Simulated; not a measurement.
## CdS (P6_3mc): I_S, q = +1

How does the lattice of CdS (P6_3mc) respond to I_S at charge +1, and which states lie at the filling edge? The model is a cell of 72 host atoms with 1 S taken out and 1 I put in.

Method: plane-wave PAW DFT, r2SCAN; relaxation and single points of a defect supercell at fixed charge in a uniform background.

## (1) The starting structure

The cell holds 72 atoms: 36 Cd, 35 S and 1 I. Its edges and angles: a = 12.492 Å, b = 12.492 Å, c = 13.535 Å, α = 90.0°, β = 90.0°, γ = 120.0°. It derives from CdS (space group P6_3mc). Nearest the centre at fractional (0.556, 0.444, 0.438): I35 at 0.00 Å, Cd30 at 2.54 Å, Cd62 at 2.54 Å, Cd38 at 2.54 Å, Cd33 at 2.55 Å, S32 at 4.15 Å, S28 at 4.15 Å, S64 at 4.15 Å. The cell carries charge +1.

Coordinates:

```xyz
72
Lattice="12.4917 0.0000 0.0000 -6.2458 10.8181 0.0000 0.0000 0.0000 13.5350" Properties=species:S:1:pos:R:3 pbc="T T T"
Cd    2.0819    1.2020    3.3845
Cd    0.0000    2.4040    0.0007
S     2.0819    1.2020    5.9344
S     0.0000    2.4040    2.5506
Cd    2.0819    1.2020   10.1520
Cd    0.0000    2.4040    6.7682
S     2.0819    1.2020   12.7019
S     0.0000    2.4040    9.3181
Cd    0.0000    4.8080    3.3845
Cd   -2.0819    6.0101    0.0007
S     0.0000    4.8080    5.9344
S    -2.0819    6.0101    2.5506
Cd    0.0000    4.8080   10.1520
Cd   -2.0819    6.0101    6.7682
S     0.0000    4.8080   12.7019
S    -2.0819    6.0101    9.3181
Cd   -2.0819    8.4141    3.3845
Cd   -4.1639    9.6161    0.0007
S    -2.0819    8.4141    5.9344
S    -4.1639    9.6161    2.5506
Cd   -2.0819    8.4141   10.1520
Cd   -4.1639    9.6161    6.7682
S    -2.0819    8.4141   12.7019
S    -4.1639    9.6161    9.3181
Cd    6.2458    1.2020    3.3845
Cd    4.1639    2.4040    0.0007
S     6.2458    1.2020    5.9344
S     4.1639    2.4040    2.5506
Cd    6.2458    1.2020   10.1520
Cd    4.1639    2.4040    6.7682
S     6.2458    1.2020   12.7019
S     4.1639    2.4040    9.3181
Cd    4.1639    4.8080    3.3845
Cd    2.0819    6.0101    0.0007
I     4.1639    4.8080    5.9344
S     2.0819    6.0101    2.5506
Cd    4.1639    4.8080   10.1520
Cd    2.0819    6.0101    6.7682
S     4.1639    4.8080   12.7019
S     2.0819    6.0101    9.3181
Cd    2.0819    8.4141    3.3845
Cd    0.0000    9.6161    0.0007
S     2.0819    8.4141    5.9344
S     0.0000    9.6161    2.5506
Cd    2.0819    8.4141   10.1520
Cd    0.0000    9.6161    6.7682
S     2.0819    8.4141   12.7019
S     0.0000    9.6161    9.3181
Cd   10.4097    1.2020    3.3845
Cd    8.3278    2.4040    0.0007
S    10.4097    1.2020    5.9344
S     8.3278    2.4040    2.5506
Cd   10.4097    1.2020   10.1520
Cd    8.3278    2.4040    6.7682
S    10.4097    1.2020   12.7019
S     8.3278    2.4040    9.3181
Cd    8.3278    4.8080    3.3845
Cd    6.2458    6.0101    0.0007
S     8.3278    4.8080    5.9344
S     6.2458    6.0101    2.5506
Cd    8.3278    4.8080   10.1520
Cd    6.2458    6.0101    6.7682
S     8.3278    4.8080   12.7019
S     6.2458    6.0101    9.3181
Cd    6.2458    8.4141    3.3845
Cd    4.1639    9.6161    0.0007
S     6.2458    8.4141    5.9344
S     4.1639    9.6161    2.5506
Cd    6.2458    8.4141   10.1520
Cd    4.1639    9.6161    6.7682
S     6.2458    8.4141   12.7019
S     4.1639    9.6161    9.3181
```

Known beforehand: the electronic dielectric constant, (6.29, 6.29, 6.38), and the static one, (9.82, 9.82, 10.49), computed on the host (DFPT, PBEsol, on the r2SCAN cell), and a cell off the functional's own equilibrium shifts the ionic part.

The cell's shortest repeat is 12.5 Å.

## (2) Geometry, r2SCAN

Random displacements of about 0.05 Å break the site symmetry at the start, so that the relaxation can reach a distorted minimum if there is one. Forces are taken at one point at (¼, ¼, ¼). The cell holds 1 electron fewer than the neutral one, with a uniform background that keeps it neutral on the whole.

Input file qp1.relax/input.yaml:

```yaml
crystal:
  lattice:
    - [4.16389271, -3.0e-08, 0.0]
    - [-2.08194633, 3.60603688, 0.0]
    - [0.0, 0.0, 6.76750797]
  atoms:
    - { symbol: Cd, position: [0.66666667, 0.33333333, 0.50010522] }
    - { symbol: Cd, position: [0.33333333, 0.66666667, 0.00010522] }
    - { symbol: S, position: [0.66666667, 0.33333333, 0.87689478] }
    - { symbol: S, position: [0.33333333, 0.66666667, 0.37689478] }
  supercell: [3, 3, 2]
  defects: [{ substitution: { at: 34, symbol: I } }]
total_charge: 1
basis:
  ecutwfc: 500
  xc_grid: 2
hamiltonian:
  xc: r2scan
  pseudopotentials: { kind: paw, paw: { folder: soft_1 } }
kpoints:
  mp_grid: { grid: [1, 1, 1], shift: [0.25, 0.25, 0.25] }
scf:
  occupations: { method: fixed }
  max_iter: 60
output:
  forces: true
  charged_corrections: { epsilon: [6.29, 6.29, 6.38], static_epsilon: [9.82, 9.82, 10.49] }
relax:
  f_tol: 0.02
  max_steps: 80
  random_displacement: { amplitude: 0.05, seed: 8711 }
checkpoint:
  write: "../qp1.relax.run"
  compress: false
  write_wavefunctions: true
  write_every: 100000
```

Command:

```
$ dft run input.yaml --threads 32 --pin off --max-ram 56524MiB --backend cuda --events-out ev --progress --plain --runs-dir out --max-vram 78GiB
```

Numbers of over 12 decimals in the logs are rounded to 6 here.

The log of the run:

```text
[... repeated set-up lines and file paths are left out, and long positions are rounded to six places ...]
Engine: dft, aarch64-unknown-linux-gnu
Pseudopotentials: kind: paw
Pseudopotential: Cd, paw, valence charge 20, recommended cutoff 500 eV (meta_gga), soft_1/Cd.paw
Pseudopotential: S, paw, valence charge 6, recommended cutoff 500 eV (meta_gga), soft_1/S.paw
Pseudopotential: I, paw, valence charge 17, recommended cutoff 500 eV (meta_gga), soft_1/I.paw
Functional definition: r2SCAN
  parameter k0 = 0.174
  parameter k1 = 0.065
  parameter a1 = 4.9479
  exchange = r2scan_x(k0 = k0, k1 = k1, a1 = a1)
  correlation = r2scan_c
[...]
Crystal: 72 atoms, lattice volume = 1829.073 Å³
Basis set: ecut = 500 eV, 46549 PW (Γ), exchange–correlation on 192×192×200 points (8 copies of the dense FFT grid, shifted against one another)
Bands: 568, of which v1, the nominal top of the filled ones, is band 473 counted from 1 (472 counted from 0)
Symmetry: 1 space group operations
k-points: 1
Non-local potential: Cd, projectors of the file, l = 0: 3, l = 1: 2, l = 2: 2, l = 3: 1
Non-local potential: S, projectors of the file, l = 0: 2, l = 1: 2, l = 2: 1
Non-local potential: I, projectors of the file, l = 0: 2, l = 1: 2, l = 2: 2, l = 3: 1
PAW form: soft (Blöchl's): semilocal exchange-correlation on the pseudo side does not see the compensation charge
PAW frozen core: Cd, regenerated for the run's functional (the file was generated under x = pbe(κ = 0.804, μ = 0.219515), c = pbe(β = 0.066725))
PAW frozen core: S, regenerated for the run's functional (the file was generated under x = pbe(κ = 0.804, μ = 0.219515), c = pbe(β = 0.066725))
PAW frozen core: I, regenerated for the run's functional (the file was generated under x = pbe(κ = 0.804, μ = 0.219515), c = pbe(β = 0.066725))
PAW one-centre angular grid: Cd, 590 points (default); XC on 160 Gauss nodes
PAW one-centre angular grid: S, 302 points (default); XC on 160 Gauss nodes
PAW one-centre angular grid: I, 590 points (default); XC on 160 Gauss nodes
Initial density: superposition of atomic densities (chi_scale 0.1, normalization cell, long waves kept (reshape's long-wave potential 0.21 eV rms))
Initial wavefunctions: pseudopotential atomic-orbital guess
[...]
Functional: x = r2scan, c = r2scan; τ floored in thin density (d = 2e-4 eV/Å³)
SCF iter   1: F=—  HF=-336957.660645 eV  |F-HF|=—  |Δ(HF+E_count)|=         —  Δρ=3.65e-2  dr2=3.42e1  dr2_τ=5.06e-1  ethr=3.10e-3  ⟨swp⟩=6.0  Hψ=1629  notcnv=0  defer=92
preconditioner: auto → Resta (q_TF=auto, 2.444 Å⁻¹)  ε∞=4.2  [insulator: Δε(μ)=2.261 eV  Ē_g=12.385 eV  n_scr=442 (ndim 8)  ℏωp=22.1 eV  f_vac=0.079  ε∞_Penn≈4.2]
SCF iter   2: F=—  HF=-336951.786060 eV  |F-HF|=—  |Δ(HF+E_count)|=    5.87e0  Δρ=1.65e-2  dr2=6.75e0  dr2_τ=3.92e-1  ethr=3.10e-3  ⟨swp⟩=3.0  Hψ=968  notcnv=0  defer=91
[...]
SCF iter   8: F=-336951.846585 eV  HF=-336951.846589 eV  |F-HF|=3.97e-6  |Δ(HF+E_count)|=   1.27e-5  Δρ=1.97e-5  dr2=5.85e-6  dr2_τ=2.56e-7  ethr=1.06e-9  ⟨swp⟩=5.0  Hψ=2125  notcnv=0
SCF 1 converged in 8 iterations: F = -336951.846585 eV  dr2 = 5.85e-6
  greatest PAW one-centre occupation: 1.002 electrons in one spin orbital (limit 2), on the Cd atom at site 61 (counted from 0), in its partial waves of l = 0
relax step   1: F+E_penalty+E_count = -336951.84658464 eV  Δ(F+E_penalty+E_count) = +0.000e0 eV  max|allowed force component| = 3.187e0 eV/Å  Δτ_max = 0.0000 Å  (8 SCF iters, dr2 threshold 1.00e-5 eV, accepted)
[... the SCF cycles and remarks between the steps are left out from here to the last step ...]
relax step   2: F+E_penalty+E_count = -336953.82222509 eV  Δ(F+E_penalty+E_count) = -1.976e0 eV  max|allowed force component| = 1.174e0 eV/Å  Δτ_max = 0.1949 Å  (6 SCF iters, dr2 threshold 1.00e-4 eV, accepted)
relax step   3: F+E_penalty+E_count = -336954.45978297 eV  Δ(F+E_penalty+E_count) = -6.376e-1 eV  max|allowed force component| = 2.564e-1 eV/Å  Δτ_max = 0.1945 Å  (6 SCF iters, dr2 threshold 8.61e-5 eV, accepted)
relax step   4: F+E_penalty+E_count = -336954.49587298 eV  Δ(F+E_penalty+E_count) = -3.609e-2 eV  max|allowed force component| = 5.066e-2 eV/Å  Δτ_max = 0.1659 Å  (7 SCF iters, dr2 threshold 4.11e-6 eV, accepted)
relax step   5: F+E_penalty+E_count = -336954.49838285 eV  Δ(F+E_penalty+E_count) = -2.510e-3 eV  max|allowed force component| = 2.858e-2 eV/Å  Δτ_max = 0.0581 Å  (7 SCF iters, accepted)
[...]
SCF 6 converged in 7 iterations: F = -336954.499230 eV  dr2 = 1.14e-8
relax step   6: F+E_penalty+E_count = -336954.49923005 eV  Δ(F+E_penalty+E_count) = -8.472e-4 eV  max|allowed force component| = 1.446e-2 eV/Å  Δτ_max = 0.0114 Å  (7 SCF iters, accepted)
[...]
SCF 7 converged in 2 iterations: F = -336954.499230 eV  dr2 = 3.88e-9
[...]
SCF converged after 2 iterations
[...]
- { symbol: S, position: [0.112127, 0.556088, 0.687765] }
    - { symbol: Cd, position: [0.223133, 0.777612, 0.251162] }
    - { symbol: Cd, position: [0.111822, 0.888918, 0.001268] }
    - { symbol: S, position: [0.222313, 0.778346, 0.439594] }
    - { symbol: S, position: [0.112227, 0.888502, 0.189452] }
    - { symbol: Cd, position: [0.223152, 0.777622, 0.750279] }
    - { symbol: Cd, position: [0.110897, 0.889827, 0.499508] }
    - { symbol: S, position: [0.222429, 0.778351, 0.938397] }
    - { symbol: S, position: [0.112086, 0.888700, 0.687717] }
    - { symbol: Cd, position: [0.556882, 0.110494, 0.248225] }
    - { symbol: Cd, position: [0.442720, 0.219767, -0.005246] }
    - { symbol: S, position: [0.557845, 0.110592, 0.437387] }
    - { symbol: S, position: [0.442400, 0.217150, 0.184434] }
    - { symbol: Cd, position: [0.557636, 0.108617, 0.752451] }
    - { symbol: Cd, position: [0.427817, 0.189770, 0.511417] }
    - { symbol: S, position: [0.556773, 0.110522, 0.939715] }
    - { symbol: S, position: [0.443928, 0.220034, 0.694379] }
    - { symbol: Cd, position: [0.556650, 0.444155, 0.214153] }
    - { symbol: Cd, position: [0.442800, 0.557972, -0.004952] }
    - { symbol: I, position: [0.555710, 0.444965, 0.436144] }
    - { symbol: S, position: [0.442889, 0.557881, 0.184711] }
    - { symbol: Cd, position: [0.556482, 0.444325, 0.750573] }
    - { symbol: Cd, position: [0.427534, 0.573160, 0.511577] }
    - { symbol: S, position: [0.555706, 0.445089, 0.939495] }
    - { symbol: S, position: [0.443995, 0.556711, 0.694236] }
    - { symbol: Cd, position: [0.557079, 0.778587, 0.248341] }
    - { symbol: Cd, position: [0.443091, 0.889016, 0.001262] }
    - { symbol: S, position: [0.557927, 0.781809, 0.437502] }
    - { symbol: S, position: [0.444343, 0.888401, 0.189469] }
    - { symbol: Cd, position: [0.557698, 0.781161, 0.752527] }
    - { symbol: Cd, position: [0.444628, 0.889860, 0.499572] }
    - { symbol: S, position: [0.556845, 0.780669, 0.939786] }
    - { symbol: S, position: [0.444651, 0.888635, 0.687783] }
    - { symbol: Cd, position: [0.889646, 0.111040, 0.251025] }
    - { symbol: Cd, position: [0.778259, 0.222523, 0.001137] }
    - { symbol: S, position: [0.888986, 0.111662, 0.439382] }
    - { symbol: S, position: [0.778626, 0.222064, 0.189493] }
    - { symbol: Cd, position: [0.889676, 0.111045, 0.751081] }
    - { symbol: Cd, position: [0.778473, 0.222209, 0.502557] }
    - { symbol: S, position: [0.888935, 0.111766, 0.939144] }
    - { symbol: S, position: [0.778439, 0.222335, 0.689802] }
    - { symbol: Cd, position: [0.890284, 0.443791, 0.248255] }
    - { symbol: Cd, position: [0.781039, 0.558074, -0.005247] }
    - { symbol: S, position: [0.890085, 0.442813, 0.437409] }
    - { symbol: S, position: [0.783608, 0.558280, 0.184448] }
    - { symbol: Cd, position: [0.892215, 0.443112, 0.752468] }
    - { symbol: Cd, position: [0.810871, 0.572842, 0.511417] }
    - { symbol: S, position: [0.890244, 0.443994, 0.939745] }
    - { symbol: S, position: [0.780776, 0.556833, 0.694394] }
    - { symbol: Cd, position: [0.890188, 0.778788, 0.248264] }
    - { symbol: Cd, position: [0.778346, 0.890931, 0.001114] }
    - { symbol: S, position: [0.890076, 0.781650, 0.437355] }
    - { symbol: S, position: [0.778767, 0.889609, 0.189471] }
    - { symbol: Cd, position: [0.892203, 0.781356, 0.752493] }
    - { symbol: Cd, position: [0.778509, 0.891294, 0.502683] }
    - { symbol: S, position: [0.890319, 0.780851, 0.939734] }
    - { symbol: S, position: [0.778484, 0.889025, 0.689889] }
```

It took 10 s on 1 × NVIDIA GB200 with 32 threads of Arm Neoverse V2, shared host; peak memory 2.9 GiB.

The steps of the relaxation:

```tsv
step	energy less that of the first step (eV)	largest force component (eV/Å)
1	0.0000	3.1867
2	-1.9756	1.1740
3	-2.6132	0.2564
4	-2.6493	0.0507
5	-2.6518	0.0286
6	-2.6526	0.0145
```

The atoms that moved most (Å, from the sites as typed, ahead of the random displacement, the mean shift of all atoms taken out):

```tsv
atom	dx	dy	dz	length
Cd33	0.012	-0.007	-0.490	0.490
Cd38	-0.324	0.187	0.152	0.404
Cd30	-0.008	-0.355	0.150	0.385
Cd62	0.302	0.183	0.150	0.384
Cd34	-0.039	0.023	-0.072	0.085
S60	0.053	0.026	-0.058	0.083
S28	0.003	-0.058	-0.058	0.083
Cd58	0.022	0.024	-0.076	0.082
```

The largest force component ends at 0.0145 eV/Å, within the tolerance of 0.02 eV/Å. The energy fell by 2.65 eV, counted from the randomly displaced start.

Neighbours of I35 at the end:

```tsv
atom	distance (Å)
Cd62	2.942
Cd30	2.943
Cd38	2.955
Cd33	3.005
S36	4.189
S27	4.190
S59	4.190
S3	4.191
S67	4.191
S11	4.193
S43	4.194
S28	4.205
S60	4.205
S40	4.248
```

## (3) Single point on the relaxed structure

The relaxed structure is kept and the sampling changed to a 2×2×2 shifted mesh. This run also reports how far each state near the gap is spread.

The sampling is now a 2×2×2 shifted mesh.

Input file qp1.point/input.yaml:

```yaml
crystal:
  checkpoint: "../qp1.relax.run"
  host: checkpoint
total_charge: 1
basis:
  ecutwfc: 500
  xc_grid: 2
hamiltonian:
  xc: r2scan
  pseudopotentials: { kind: paw, paw: { folder: soft_1 } }
kpoints:
  mp_grid: { grid: [2, 2, 2], shift: [0.5, 0.5, 0.5] }
scf:
  occupations: { method: fermi_dirac, width: 0.01 }
  max_iter: 60
output:
  forces: true
  eigenvalues: true
  charged_corrections:
    epsilon: [6.29, 6.29, 6.38]
    static_epsilon: [9.82, 9.82, 10.49]
    defect_position: [0.555556, 0.444444, 0.438447]
  eigenstates: { localisation: true }
  populations: true
  band_densities: [{ bands: [v1, v1] }, { bands: [c1, c1] }]
  write_density: true
  write_potential: true
  volumetric_format: npy
  elf: true
checkpoint:
  read: "../qp1.relax.run"
  write: "../qp1.point.run"
  compress: false
  write_wavefunctions: false
  write_every: 100000
```

The log of the run:

```text
[...]
crystal.checkpoint: the structure is that of <dir>, a `relax` run, at its step 6: its result, under r2scan at a charge of 1 e; 72 atoms read, 0 with a starting moment; crystal.structure_sha256 for this input is
[...]
Crystal: 72 atoms, lattice volume = 1829.073 Å³
Basis set: ecut = 500 eV, 46549 PW (Γ), exchange–correlation on 192×192×200 points (8 copies of the dense FFT grid, shifted against one another)
Bands: 568, of which v1, the nominal top of the filled ones, is band 473 counted from 1 (472 counted from 0)
[... 1 set-up line as in the run before ...]
[...]
k-points: 4 of 8 (time reversal used)
[...]
Stability of the state it starts from, as read at its close in the unpolarized treatment: not read negative (Ritz values of 1 − χ₀K, real part plus size of imaginary part, from 1.0 to 1.3, by its mixing steps under no symmetry)
[...]
iter 1 solved again at ethr=1.27e-6 eV; its pass at ethr=3.10e-3 eV (dr2=1.20e-2 eV) is discarded
[...]
SCF iter   5: F=—  HF=-336953.711872 eV  |F-HF|=—  |Δ(HF+E_count)|=   4.47e-6  Δρ=1.09e-5  dr2=1.61e-6  dr2_τ=6.35e-8  ethr=1.17e-9  ⟨swp⟩=2.0  Hψ=3925  notcnv=0
[...]
SCF 1 converged in 6 iterations: F = -336953.711871 eV  dr2 = 7.69e-8
[...]
SCF converged after 6 iterations
[...]
--- Löwdin populations: 72 sites ---
  site symbol       q [e]
     0     Cd     18.6939
     1     Cd     18.6957
     2      S      7.1027
  [... 7 atoms left out ...]
    10      S      7.1028
  [... 15 atoms left out ...]
    26      S      7.1030
  [... 2 atoms left out ...]
    29     Cd     18.7226
  [... 2 atoms left out ...]
    32     Cd     18.7220
  [... 1 atom left out ...]
    34      I     17.5453
  [... 2 atoms left out ...]
    37     Cd     18.7230
  [... 20 atoms left out ...]
    58      S      7.1030
  [... 2 atoms left out ...]
    61     Cd     18.7226
  [... 4 atoms left out ...]
    66      S      7.1027
  [... 5 atoms left out ...]
  spilling = 0.006895 (of n_electrons = 946.000000)
--- Band densities, each state counted as filled ---
  window                                       electrons  max residual (eV)  cut levels
  bands: [v1, v1]                               2.000000             3.0e-9           0
  bands: [c1, c1]                               2.000000             4.3e-4           0
```

Wall time 7.5 s (1 × NVIDIA GB200 with 32 threads); peak memory 4.3 GiB.

Under r2SCAN at a 2×2×2 shifted mesh the largest force component on this structure is 0.02 eV/Å.

States next to the filling edge at the first k-point, on the run's own zero (eigenstates.tsv). The participation number counts the atoms that a state is spread over, of 72; bands count from 0.

```tsv
spin	band	energy (eV)	occupation	participation	largest share on	share
both	467	5.995	2.00	45.6	S71	0.05
both	468	6.029	2.00	43.2	S31	0.05
both	469	6.042	2.00	48.0	S15	0.05
both	470	6.057	2.00	42.3	S44	0.04
both	471	6.199	2.00	48.1	S19	0.03
both	472	6.243	2.00	47.0	S23	0.04
both	473	9.145	0.00	71.2	Cd37	0.02
both	474	9.711	0.00	55.1	Cd30	0.04
both	475	9.739	0.00	58.3	Cd38	0.03
both	476	9.985	0.00	69.4	Cd33	0.02
both	477	10.229	0.00	54.6	Cd33	0.06
```

Under r2SCAN at the first k-point of a 2×2×2 shifted mesh, the highest filled state is spread over 47 of 72 atoms, and the lowest empty one, 2.90 eV above it, is spread over 71 of 72 atoms.

Löwdin populations of the atoms near the centre, and their excess over far atoms of the same element, which can also hold differences between inequivalent host sites (the log counts sites from 0):

```tsv
atom	distance from the centre (Å)	electrons	excess
I35	0.03	17.545	-
Cd30	2.93	18.723	0.024
Cd62	2.93	18.723	0.024
Cd38	2.95	18.723	0.025
Cd33	3.04	18.722	0.024
S27	4.18	7.103	-0.006
S3	4.19	7.103	-0.007
S59	4.19	7.103	-0.006
```

From the caveats of place-levels on the r2SCAN run of this state at a 2×2×2 shifted mesh, each cut to its opening words:

- charge +1: it parts from the run at its places by a charge that spreads by about 5.2 Å along one vector (1.9 Å or more is wide), by its potential at epsilon [6.29, 6.29, [...]
- charge +1: its displacements don't fall off away from the defect: farther atoms stand 0.024 Å off the host's places

## (4) Outcome

| Quantity | Value |
| --- | --- |
| charge | +1 |
| total moment | none, the run has no spin polarisation |
| energy gained in the first finished relaxation of this state as set up | 2.65 eV, from the randomly displaced start |
| largest displacement from the ideal sites | 0.49 Å |
| neighbours of I35 | Cd 2.94, Cd 2.94, Cd 2.96, Cd 3.00, S 4.19, S 4.19, S 4.19, S 4.19, S 4.19, S 4.19, S 4.19, S 4.20, S 4.21, S 4.25 Å |
| move of I35 off its site | 0.04 Å |
| highest filled state at the first k-point | spread over 47 of 72 atoms |
| lowest empty state at the first k-point | 2.90 eV above it, spread over 71 of 72 atoms |

At charge +1 the cell relaxes by 2.65 eV from its start (a figure that depends in part on that start) in its first finished relaxation; after the last one (r2SCAN) atoms stand up to 0.49 Å from the ideal sites; at the first k-point the highest filled state is spread over 47 of 72 atoms and the lowest empty one lies 2.90 eV above it. place-levels (r2SCAN) holds charge +1 at 0 μB, and puts (+1/0) at 1.64 eV (with band filling) above the valence top, with a gap of 1.63 eV. The energy fell by 2.653 eV from the randomly displaced start; against the sites as typed, Cd33 ends farthest off, by 0.49 Å, once the mean shift is taken out. Against a neutral run at the same places, place-levels reads the difference in charge as wide (5.15 Å where it is widest against the cell, wide from 1.87 Å); the carrier so read can be that of either run. What this leaves open: r2SCAN makes the gap too small and tends to spread out bound carriers; spin–orbit coupling, which can matter with heavy atoms, is left out.

[Logs are printed without paths, hosts, clocks, repeated set-up lines and the standing remarks that a program may print on its own settings, such as how far it seeks lower states.]

[Hosts, paths, dates, database ids (printed as entryN), source tags and the programs' standing remarks are cut or masked in the printed files.]

[A defect's name tells the site on which it was built; relaxed atoms can leave that site.]

[For some hosts the program warned that the k-mesh of the response run may be too coarse for force constants and the static dielectric constant; such warnings are not shown here.]
